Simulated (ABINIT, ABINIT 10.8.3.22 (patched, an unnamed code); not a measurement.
# LiH (Fm-3m): G0W0 on several meshes in ABINIT

Aim: the GW shift of LiH (Fm-3m) against the k mesh.

Method: PBE and many-body steps on it, plane waves, in ABINIT 10.8.3.22 (patched build).

The database entry behind the starting cell differs from later determinations by our own check (the deuteride, about 0.2 % short), so it need not match the best structure at ambient conditions.

### 1. Set-up

Symmetry: Fm-3m, No. 225, cubic system. Conventional cell: a = 4.074 Å, b = 4.074 Å, c = 4.074 Å, α = 90.00°, β = 90.00°, γ = 90.00°. Li has 6 H at 2.04 Å nearest. H has 6 Li at 2.04 Å nearest. Farther neighbours are not listed.

The cell and positions come from the Crystallography Open Database and are kept as given unless a step says otherwise.

### 2. Empty states on the mesh, 6×6×6 mesh, 120 bands

This step: ABINIT 10.8.3.22 (patched build); DFT, PBE, plane waves, norm-conserving pseudopotentials.

The sums over transitions need many empty states on a uniform mesh; this step solves for them.

File run.abi:

```
acell 3*1.0 Angstrom
rprim 
  -0.000000000000 2.036750000000 2.036750000000
  2.036750000000 -0.000000000000 2.036750000000
  2.036750000000 2.036750000000 -0.000000000000
ntypat 2
znucl 3 1
natom 2
typat 1 2
xred 
  0.000000000000 0.000000000000 0.000000000000
  0.500000000000 0.500000000000 0.500000000000
pp_dirpath "pseudos"
pseudos "Li.upf, H.upf"
ecut 33
ngkpt 6 6 6
nshiftk 1
shiftk 0 0 0
kptopt 1
chksymbreak 0
iscf -2
irdden 1
istwfk *1
nband 120
nbdbuf 10
tolwfr 1e-09
nstep 60
prtvol 0
indata_prefix "in"
outdata_prefix "out"
tmpdata_prefix "tmp"
```

Run with:

```console
> abinit run.abi > log
```

Numbers of over 12 decimals in the logs are rounded to 6 here.

What it wrote:

```text
.Version 10.8.3.22 of ABINIT. v10.8.2 released Aug 2026.

 Symmetries : space group Fm -3 m (#225); Bravais cF (face-center cubic)
[... echo of the input left out ...]
== DATASET  1 ==================================================================
-   mpi_nproc: 1, omp_nthreads: -1 (-1 if OMP is not activated)

--- !DatasetInfo
iteration_state: {dtset: 1, }
dimensions: {natom: 2, nkpt: 16, mband: 120, nsppol: 1, nspinor: 1, nspden: 1, mpw: 1056, }
cutoff_energies: {ecut:  33.0, pawecutdg:  -1.0, }
[...]
6.41402    6.41402    6.41402    6.42799    6.42799    6.44372    6.44372    6.44372
   6.45425    7.31056    7.52815    7.52833    7.53046    7.62600    7.62881    7.65710
 prteigrs : prtvol=0 or 1, do not print more k-points.

== END DATASET(S) ==============================================================
================================================================================

 -outvars: echo values of variables after computation  --------
            nband         120
             nkpt          16
          spgroup         225
 [... the other variables as echoed above ...]

 Calculation completed.
```

The job ended after 36 s (1 MPI rank of Intel Xeon Platinum 8375C at 2.90GHz (Ice Lake), shared host; peak memory 0.08 GiB).

This step gave:

```yaml
gap: 3.022 eV
k_of_the_valence_top: 0.5, 0.5, 0
k_of_the_conduction_bottom: 0.5, 0.5, 0
least_direct_gap: 3.022 eV
k_points_computed: 16
lowest_point_of_the_top_converged_band_above_the_valence_top: 175.6906 eV
```

On this mesh the gap is 3.022 eV.

The density comes from a self-consistent run that is not shown.

### 3. Screening, 6×6×6 mesh, 46 bands, screening to 141.5 eV

The RPA dielectric matrix is built and inverted for each q.

This step: RPA screening on PBE, plane waves, norm-conserving pseudopotentials.

Edit run.abi of step 2 so:

```diff
@@ -20,10 +20,11 @@
 chksymbreak 0
-iscf -2
-irdden 1
 istwfk *1
-nband 120
-nbdbuf 10
-tolwfr 1e-09
-nstep 60
-prtvol 0
+occopt 1
+irdwfk 1
+optdriver 3
+nband 46
+ecuteps 5.2
+inclvkb 2
+awtr 1
+symchi 1
 indata_prefix "in"
```

Run with:

```console
> abinit run.abi > log
```

What it wrote:

```text
.Version 10.8.3.22 of ABINIT. v10.8.2 released Aug 2026.

 Symmetries : space group Fm -3 m (#225); Bravais cF (face-center cubic)
[... echo of the input left out ...]
== DATASET  1 ==================================================================
-   mpi_nproc: 1, omp_nthreads: -1 (-1 if OMP is not activated)

--- !DatasetInfo
iteration_state: {dtset: 1, }
dimensions: {natom: 2, nkpt: 16, mband: 46, nsppol: 1, nspinor: 1, nspden: 1, mpw: 1056, }
cutoff_energies: {ecut:  33.0, pawecutdg:  -1.0, }
electrons: {nelect:   4.00000000E+00, charge:   0.00000000E+00, occopt:   1.00000000E+00, tsmear:   1.00000000E-02, }

 SCREENING: Calculation of the susceptibility and dielectric matrices

 Based on a program developped by R.W. Godby, V. Olevano, G. Onida, and L. Reining.
 Incorporated in ABINIT by V. Olevano, G.-M. Rignanese, and M. Torrent.
.Using double precision arithmetic ; gwpc =  8

[... cell and pseudopotentials left out ...]
--------------------------------------------------------------------------------

 ==== K-mesh for the wavefunctions ====
 Number of points in the irreducible wedge :    16
[... list of points left out ...]
 Together with 48 symmetry operations and time-reversal symmetry
 yields   216 points in the full Brillouin Zone.

 ==== Q-mesh for the screening function ====
 Number of points in the irreducible wedge :    16
[... list of points left out ...]
 Together with 48 symmetry operations and time-reversal symmetry
 yields   216 points in the full Brillouin Zone.

 setmesh: FFT mesh size selected  =    20x   20x   20
          total number of points  =         8000

 vcoul_init : cutoff-mode = AUXILIARY_FUNCTION
 q-points for optical limit:   1
     1)      0.000010    0.000020    0.000030

- screening: taking advantage of time-reversal symmetry
- Maximum band index for partially occupied states nbvw = 2
- Remaining bands to be divided among processors   nbcw = 44
- Number of bands treated by each node ~44

 Number of electrons calculated from density =    4.0000; Expected =    4.0000
 average of density, n =  0.035077
 r_s =    1.8951
 omega_plasma =   18.0662 [eV]

 calculating chi0 at frequencies [eV] :
  1    0.000000E+00    0.000000E+00
  2    0.000000E+00    1.806615E+01

--------------------------------------------------------------------------------
  q-point number  1        q = ( 0.000000, 0.000000, 0.000000) [r.l.u.]
--------------------------------------------------------------------------------
[... chi0 elements left out ...]
 For q-point:  0.000010 0.000020 0.000030
  dielectric constant =   4.1837
  dielectric constant without local fields =   4.5871

  Average fulfillment of the sum rule on Im[epsilon] for q-point    1 :     80.79  [%]
[... wings left out ...]
  q-point number  2        q = ( 0.166667, 0.000000, 0.000000) [r.l.u.]
--------------------------------------------------------------------------------
[... chi0 elements left out ...]
  Average fulfillment of the sum rule on Im[epsilon] for q-point    2 :     92.13  [%]

 [... 14 further q-points ...]
```

Wall time 10 s (1 MPI rank); peak memory 0.16 GiB.

This step gave:

```
ε∞ with local fields, on this mesh, along the program's q direction : 4.184
the same without local fields                                       : 4.587
plasma frequency                                                    : 18.07 eV
plane waves in the screening matrix                                 : 59
```

Local fields lower ε∞ by 9 %.

### 4. 6×6×6

The self-energy is evaluated for the states that the input lists, and the levels follow from it, in one-shot runs by the linearised quasiparticle equation.

This step: G0W0 on PBE, plane waves, norm-conserving pseudopotentials.

Edit run.abi of step 3 so:

```diff
@@ -23,8 +23,17 @@
 irdwfk 1
-optdriver 3
+optdriver 4
 nband 46
+gwcalctyp 0
+ecutsigx 33
+symsigma 1
+nkptgw 2
+kptgw 
+  0.5000000000 0.5000000000 0.0000000000
+  0.0000000000 0.0000000000 0.0000000000
+bdgw 
+  1 5
+  1 6
 ecuteps 5.2
-inclvkb 2
-awtr 1
-symchi 1
+irdscr 1
+ppmodel 1
 indata_prefix "in"
```

Run with:

```console
> abinit run.abi > log
```

What it wrote:

```text
.Version 10.8.3.22 of ABINIT. v10.8.2 released Aug 2026.

 Symmetries : space group Fm -3 m (#225); Bravais cF (face-center cubic)
[... echo of the input left out ...]
== DATASET  1 ==================================================================
-   mpi_nproc: 1, omp_nthreads: -1 (-1 if OMP is not activated)

--- !DatasetInfo
iteration_state: {dtset: 1, }
dimensions: {natom: 2, nkpt: 16, mband: 46, nsppol: 1, nspinor: 1, nspden: 1, mpw: 1056, }
cutoff_energies: {ecut:  33.0, pawecutdg:  -1.0, }
electrons: {nelect:   4.00000000E+00, charge:   0.00000000E+00, occopt:   1.00000000E+00, tsmear:   1.00000000E-02, }

 SIGMA: Calculation of the GW corrections

 Based on a program developped by R.W. Godby, V. Olevano, G. Onida, and L. Reining.
 Incorporated in ABINIT by V. Olevano, G.-M. Rignanese, and M. Torrent.
.Using double precision arithmetic ; gwpc =  8

[... cell and pseudopotentials left out ...]
--------------------------------------------------------------------------------

 ==== K-mesh for the wavefunctions ====
 Number of points in the irreducible wedge :    16
[... list of points left out ...]
 Together with 48 symmetry operations and time-reversal symmetry
 yields   216 points in the full Brillouin Zone.

 ==== Q-mesh for screening function ====
 Number of points in the irreducible wedge :    16
[... list of points left out ...]
 Together with 48 symmetry operations and time-reversal symmetry
 yields   216 points in the full Brillouin Zone.

 vcoul_init : cutoff-mode = AUXILIARY_FUNCTION
 q-points for optical limit:   1
     1)      0.000010    0.000020    0.000030
 setmesh: FFT mesh size selected  =    30x   30x   30
          total number of points  =        27000

 Number of electrons calculated from density =    4.0000; Expected =    4.0000
 average of density, n =  0.035077
 r_s =    1.8951
 omega_plasma =   18.0662 [eV]

 === KS Band Gaps ===
  >>>> For spin  1
   Minimum direct gap =   3.0221 [eV], located at k-point      :   0.5000  0.5000  0.0000
   Fundamental gap    =   3.0221 [eV], Top of valence bands at :   0.5000  0.5000  0.0000
                                       Bottom of conduction at :   0.5000  0.5000  0.0000
 SIGMA fundamental parameters:
 PLASMON POLE MODEL  1
 number of plane-waves for SigmaX                 1037
 number of plane-waves for SigmaC and W             59
 number of plane-waves for wavefunctions          1037
 number of bands                                    46
 number of independent spin polarizations            1
 number of spinorial components                      1
 number of k-points in IBZ                          16
 number of q-points in IBZ                          16
 number of symmetry operations                      48
 number of k-points in BZ                          216
 number of q-points in BZ                          216
 number of frequencies for dSigma/dE                 9
 frequency step for dSigma/dE [eV]                0.25
 number of omega for Sigma on real axis              0
 max omega for Sigma on real axis  [eV]           0.00
 zcut for avoiding poles [eV]                     0.10

 EPSILON^-1 parameters (SCR file):
 dimension of the eps^-1 matrix on file             59
 dimension of the eps^-1 matrix used                59
 number of plane-waves for wavefunctions          1037
 number of bands                                    46
 number of q-points in IBZ                          16
 number of frequencies                               2
 number of real frequencies                          1
 number of imag frequencies                          1

 matrix elements of self-energy operator (all in [eV])

 Perturbative Calculation

--- !SelfEnergy_ee
iteration_state: {dtset: 1, }
kpoint     : [   0.500,    0.500,    0.000, ]
spin       : 1
KS_gap     :    3.022
QP_gap     :    4.848
Delta_QP_KS:    1.826
data: !SigmaeeData |
     Band     E0 <VxcDFT>   SigX SigC(E0)      Z dSigC/dE  Sig(E)    E-E0       E
        1 -44.599 -25.708 -39.768   5.171   0.786  -0.272 -32.698  -6.990 -51.588
        2  -0.348 -11.307 -14.604   1.635   0.771  -0.296 -12.589  -1.282  -1.630
        3   2.674  -7.646  -3.654  -3.320   0.810  -0.235  -7.102   0.545   3.219
        4  10.239  -8.235  -2.665  -4.483   0.778  -0.285  -7.389   0.846  11.085
        5  10.239  -8.235  -2.665  -4.483   0.778  -0.285  -7.389   0.846  11.085

--- !SelfEnergy_ee
iteration_state: {dtset: 1, }
kpoint     : [   0.000,    0.000,    0.000, ]
spin       : 1
KS_gap     :   20.729
QP_gap     :   22.942
Delta_QP_KS:    2.213
data: !SigmaeeData |
     Band     E0 <VxcDFT>   SigX SigC(E0)      Z dSigC/dE  Sig(E)    E-E0       E
        1 -44.649 -25.626 -39.706   5.175   0.778  -0.285 -32.558  -6.933 -51.582
        2  -5.602  -9.916 -15.613   3.467   0.713  -0.403 -11.505  -1.589  -7.191
        3  15.128 -11.719  -4.658  -6.119   0.663  -0.509 -11.095   0.624  15.752
        4  17.057  -8.963  -2.437  -5.381   0.699  -0.431  -8.163   0.800  17.857
        5  17.057  -8.963  -2.437  -5.381   0.699  -0.431  -8.163   0.800  17.857
        6  17.057  -8.963  -2.437  -5.381   0.699  -0.431  -8.163   0.800  17.857

== END DATASET(S) ==============================================================
================================================================================

 -outvars: echo values of variables after computation  --------
           etotal      0.0000000000E+00
            nband          46
             nkpt          16
          spgroup         225
 [... the other variables as echoed above ...]

 Calculation completed.
```

Elapsed: 3.7 s, on 1 MPI rank; peak memory 0.17 GiB.

This step gave:

| Property | Result |
| --- | --- |
| G0W0 gap on the points computed | 4.849 eV |
| starting gap on the mesh | 3.022 eV |
| k of the valence top | 0.5, 0.5, 0 |
| k of the conduction bottom | 0.5, 0.5, 0 |
| Z at the valence top | 0.771 |
| Z at the conduction bottom | 0.81 |
| least direct G0W0 gap on the computed points | 4.849 eV |

The gap on the mesh goes from 3.02 eV to 4.85 eV, a correction of +1.83 eV.

### 5. Empty states on the mesh, 4×4×4 mesh, 50 bands

This step: DFT, PBE, plane waves, norm-conserving pseudopotentials.

Edit run.abi of step 4 so:

```diff
@@ -15,3 +15,3 @@
 ecut 33
-ngkpt 6 6 6
+ngkpt 4 4 4
 nshiftk 1
@@ -20,20 +20,10 @@
 chksymbreak 0
+iscf -2
+irdden 1
 istwfk *1
-occopt 1
-irdwfk 1
-optdriver 4
-nband 46
-gwcalctyp 0
-ecutsigx 33
-symsigma 1
-nkptgw 2
-kptgw 
-  0.5000000000 0.5000000000 0.0000000000
-  0.0000000000 0.0000000000 0.0000000000
-bdgw 
-  1 5
-  1 6
-ecuteps 5.2
-irdscr 1
-ppmodel 1
+nband 50
+nbdbuf 4
+tolwfr 1e-09
+nstep 60
+prtvol 0
 indata_prefix "in"
```

Run with:

```console
> abinit run.abi > log
```

What it wrote:

```text
.Version 10.8.3.22 of ABINIT. v10.8.2 released Aug 2026.

 Symmetries : space group Fm -3 m (#225); Bravais cF (face-center cubic)
[... echo of the input left out ...]
== DATASET  1 ==================================================================
-   mpi_nproc: 1, omp_nthreads: -1 (-1 if OMP is not activated)

--- !DatasetInfo
iteration_state: {dtset: 1, }
dimensions: {natom: 2, nkpt: 8, mband: 50, nsppol: 1, nspinor: 1, nspden: 1, mpw: 1056, }
cutoff_energies: {ecut:  33.0, pawecutdg:  -1.0, }
[...]
3.23844    3.34822    3.34822    3.34822    3.40550    3.40550    3.40550    3.42833
   3.42833    3.42833    3.44462    3.44462    3.44462    3.46365    3.49435    3.49435
   3.49896    3.50257
 prteigrs : prtvol=0 or 1, do not print more k-points.

== END DATASET(S) ==============================================================
================================================================================

 -outvars: echo values of variables after computation  --------
            nband          50
             nkpt           8
          spgroup         225
 [... the other variables as echoed above ...]

 Calculation completed.
```

The job ended after 6.2 s (1 MPI rank; peak memory 0.06 GiB).

This step gave:

| Item | Value |
| --- | --- |
| gap | 3.022 eV |
| k of the valence top | 0.5, 0.5, 0 |
| k of the conduction bottom | 0.5, 0.5, 0 |
| least direct gap | 3.022 eV |
| k points computed | 8 |
| lowest point of the top converged band, above the valence top | 94.5988 eV |

On this mesh the gap is 3.022 eV.

### 6. Screening, 4×4×4 mesh, 46 bands, screening to 141.5 eV

This step: RPA screening on PBE, plane waves, norm-conserving pseudopotentials.

Edit run.abi of step 5 so:

```diff
@@ -20,10 +20,11 @@
 chksymbreak 0
-iscf -2
-irdden 1
 istwfk *1
-nband 50
-nbdbuf 4
-tolwfr 1e-09
-nstep 60
-prtvol 0
+occopt 1
+irdwfk 1
+optdriver 3
+nband 46
+ecuteps 5.2
+inclvkb 2
+awtr 1
+symchi 1
 indata_prefix "in"
```

Run with:

```console
> abinit run.abi > log
```

What it wrote:

```text
.Version 10.8.3.22 of ABINIT. v10.8.2 released Aug 2026.

 Symmetries : space group Fm -3 m (#225); Bravais cF (face-center cubic)
[... echo of the input left out ...]
== DATASET  1 ==================================================================
-   mpi_nproc: 1, omp_nthreads: -1 (-1 if OMP is not activated)

--- !DatasetInfo
iteration_state: {dtset: 1, }
dimensions: {natom: 2, nkpt: 8, mband: 46, nsppol: 1, nspinor: 1, nspden: 1, mpw: 1056, }
cutoff_energies: {ecut:  33.0, pawecutdg:  -1.0, }
electrons: {nelect:   4.00000000E+00, charge:   0.00000000E+00, occopt:   1.00000000E+00, tsmear:   1.00000000E-02, }

 SCREENING: Calculation of the susceptibility and dielectric matrices

 Based on a program developped by R.W. Godby, V. Olevano, G. Onida, and L. Reining.
 Incorporated in ABINIT by V. Olevano, G.-M. Rignanese, and M. Torrent.
.Using double precision arithmetic ; gwpc =  8

[... cell and pseudopotentials left out ...]
--------------------------------------------------------------------------------

 ==== K-mesh for the wavefunctions ====
 Number of points in the irreducible wedge :     8
[... list of points left out ...]
 Together with 48 symmetry operations and time-reversal symmetry
 yields    64 points in the full Brillouin Zone.

 ==== Q-mesh for the screening function ====
 Number of points in the irreducible wedge :     8
[... list of points left out ...]
 Together with 48 symmetry operations and time-reversal symmetry
 yields    64 points in the full Brillouin Zone.

 setmesh: FFT mesh size selected  =    20x   20x   20
          total number of points  =         8000

 vcoul_init : cutoff-mode = AUXILIARY_FUNCTION
 q-points for optical limit:   1
     1)      0.000010    0.000020    0.000030

- screening: taking advantage of time-reversal symmetry
- Maximum band index for partially occupied states nbvw = 2
- Remaining bands to be divided among processors   nbcw = 44
- Number of bands treated by each node ~44

 Number of electrons calculated from density =    4.0000; Expected =    4.0000
 average of density, n =  0.035077
 r_s =    1.8951
 omega_plasma =   18.0662 [eV]

 calculating chi0 at frequencies [eV] :
  1    0.000000E+00    0.000000E+00
  2    0.000000E+00    1.806615E+01

--------------------------------------------------------------------------------
  q-point number  1        q = ( 0.000000, 0.000000, 0.000000) [r.l.u.]
--------------------------------------------------------------------------------
[... chi0 elements left out ...]
 For q-point:  0.000010 0.000020 0.000030
  dielectric constant =   5.0953
  dielectric constant without local fields =   5.5692

  Average fulfillment of the sum rule on Im[epsilon] for q-point    1 :     80.54  [%]
[... wings left out ...]
  q-point number  2        q = ( 0.250000, 0.000000, 0.000000) [r.l.u.]
--------------------------------------------------------------------------------
[... chi0 elements left out ...]
  Average fulfillment of the sum rule on Im[epsilon] for q-point    2 :     90.56  [%]

 [... 6 further q-points ...]
```

It took 2.4 s on 1 MPI rank; peak memory 0.1 GiB.

Numbers from this step:

- ε∞ with local fields, on this mesh, along the program's q direction: 5.095
- the same without local fields: 5.569
- plasma frequency: 18.07 eV
- plane waves in the screening matrix: 59

(Continued in part 2 of 2.)

[Paths, hosts, dates, memory and timing lines, banners, echoed tables and standing remarks are left out of the program output.]

[Logs are printed without paths, hosts, clocks, repeated set-up lines and the standing remarks that a program may print on its own settings, such as how far it seeks lower states.]

[Runs of the session that timed out or met a known fault of the program may be left out.]

[Hosts, paths, dates, database ids (printed as entryN), source tags and the programs' standing remarks are cut or masked in the printed files.]

[G0W0 gaps are taken among the corrected bands and points alone; a level outside them can change the order at an edge.]

[Where the unnamed code stands beside ABINIT at settings called matched, ABINIT's density can come from a denser mesh and the files from another edition; pairs whose starting gaps differed by over 0.03 eV were left out, so agreement reads better than it is.]
